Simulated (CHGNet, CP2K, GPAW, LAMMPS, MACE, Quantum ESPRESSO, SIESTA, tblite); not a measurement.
# Which run comes nearest? Amorphous 32Ga2O3-68GeO2 (mol %) (69 atoms)

Density of this cell: 4.41 g/cm³. The cell holds 69 atoms: 12 Ga, 13 Ge and 44 O. Its edges and angles: a = 9.780 Å, b = 9.780 Å, c = 9.780 Å, α = 90.0°, β = 90.0°, γ = 90.0°. 69 atoms (12 Fe, 13 Ge, 44 O) placed at random at 4.19 g/cm³, melted at 5000 K for 10 ps at fixed volume with the Morse and Coulomb pair potential with partial charges (Pedone, Malavasi, Menziani, Cormack and Segre, J. Phys. Chem. B 110, 11780 (2006)). Quenched from 5000 K to 300 K at 20 K/ps and fixed volume, held 5 ps, then minimised at fixed cell. Then Fe was replaced by Ga and the cell scaled by 1.006 (the potential has no terms for the new elements, so the cell is a start for a DFT relaxation).

Geometry: as in the input.

The reference, a calculation:

| Item | Value |
| --- | --- |
| method | Kohn-Sham DFT, PBE, SSSP efficiency 1.3.0 pseudopotentials, plane waves (Quantum ESPRESSO 7.5); sssp-pbe-1.3.0-efficiency, cutoffs 70/560 Ry, Γ point |
| r.m.s. force component | 0.9391 eV/Å |
| longest force | 3.11 eV/Å |
| pressure | -0.7187 GPa |
| gap (highest filled to lowest empty level) | 1.208 eV |
| time | 12 min on 1 thread of AMD EPYC 9R14 (Zen 4), shared host |
| CPU time | 12 min |

**Question.** The same geometry is run in other programs. How far does each lie from the reference?
- CP2K PBE, SZV-MOLOPT-SR, 800/50 Ry, diagonalisation (CP2K 2026.2; 2 threads)
- CHGNet 0.3.0 potential (CHGNet 0.3.0; 1 thread)
- tblite GFN1-xTB (tblite 0.8.0; 1 thread)
- CP2K PBE, DZVP-MOLOPT-SR, 800/50 Ry, SIGN filter 1e-04, SCF 1e-05 (CP2K 2026.2; 4 MPI ranks)
- CHGNet r2SCAN potential (CHGNet r2SCAN; 1 thread)
- SIESTA PBE, DZ, shift 0.01 Ry, mesh 500 Ry (SIESTA 5.4.2; 2 MPI ranks)
- GPAW PBE, LCAO dzp, h 0.18 Å, other mixer settings (GPAW 26.7.0; 1 thread)
- MACE MPA-0 medium potential (MACE MPA-0 medium; 1 thread)
- SIESTA PBE, DZP, shift 0.01 Ry, mesh 500 Ry (SIESTA 5.4.2; 2 MPI ranks)
- CP2K PBE, DZVP-MOLOPT-SR, 800/50 Ry, SIGN filter 1e-06, SCF 1e-06 (CP2K 2026.2; 4 MPI ranks)

Differences are against the plane-wave reference, forces as r.m.s. over components; share is that over the reference's r.m.s. force, slope the least-squares factor from reference forces to these. Total energies of different programs have different zeros and aren't compared.

```
                                                                       run  Δ force, r.m.s. (meV/Å)  share (%)  slope  Δ pressure (GPa)  Δ gap (eV)  cores  CPU time  memory (GiB)
                                                                 reference                        -          -      -                 -           -      1    12 min           3.2
              CP2K PBE, SZV-MOLOPT-SR, 800/50 Ry, diagonalisation (coarse)                      478       50.9  1.326              12.1      -0.603      2         -             -
                                                    CHGNet 0.3.0 potential                      144       15.3  0.959             0.513           -      1         -             -
                                                           tblite GFN1-xTB                      568       60.5  0.525             0.411           -      1         -             -
CP2K PBE, DZVP-MOLOPT-SR, 800/50 Ry, SIGN filter 1e-04, SCF 1e-05 (coarse)                      194       20.6  0.992              1.15           -      4         -             -
                                                   CHGNet r2SCAN potential                      315       33.5  0.704             -3.62           -      1         -             -
                       SIESTA PBE, DZ, shift 0.01 Ry, mesh 500 Ry (coarse)                      514       54.8  1.335              4.90      -0.254      2         -             -
                        GPAW PBE, LCAO dzp, h 0.18 Å, other mixer settings                      397       42.3  1.258                 -       -0.16      1         -             -
                                               MACE MPA-0 medium potential                     83.5       8.89  0.955             0.142           -      1         -             -
                               SIESTA PBE, DZP, shift 0.01 Ry, mesh 500 Ry                      348       37.0  1.302              5.11      -0.205      2         -             -
         CP2K PBE, DZVP-MOLOPT-SR, 800/50 Ry, SIGN filter 1e-06, SCF 1e-06                      181       19.3  1.034              1.77           -      4         -             -
```

Rows marked coarse were listed beforehand as settings not expected to be converged; some can still land near the reference.

CPU time is summed over cores on a shared host, where runs went side by side, so it is rough.

The PBE runs in local orbitals, coarse settings apart, differ by 19 % (CP2K PBE, DZVP-MOLOPT-SR, 800/50 Ry, SIGN filter 1e-06, SCF 1e-06) to 42 % (GPAW PBE, LCAO dzp, h 0.18 Å, other mixer settings); basis, grid and potentials can all enter. Tight binding differs by 61 % (tblite GFN1-xTB); it is another model, with fitted parameters of its own, and the xTB methods hold dispersion. Machine-learned potentials differ by 8.9 % (MACE MPA-0 medium potential) to 34 % (CHGNet r2SCAN potential); they were trained on other programs' data, some at another functional. Runs with settings chosen to be coarse differ by 21 % (CP2K PBE, DZVP-MOLOPT-SR, 800/50 Ry, SIGN filter 1e-04, SCF 1e-05) to 55 % (SIESTA PBE, DZ, shift 0.01 Ry, mesh 500 Ry), their programs' other errors included. Periodic xTB results under one method name differ between programs and library versions. Machine-learned potentials mimic data converged in k, so the reference's own k-point error enters their differences. The network of bonds at the start is that of the classical potential that made the cell, and needn't be the one that DFT or experiment would give. The electronic-structure runs sample only Γ, in a cell whose shortest periodic width is 10 Å.

[Logs are printed without paths, hosts, clocks, repeated set-up lines and the standing remarks that a program may print on its own settings, such as how far it seeks lower states.]

[Hosts, paths, dates, database ids (printed as entryN), source tags and the programs' standing remarks are cut or masked in the printed files.]
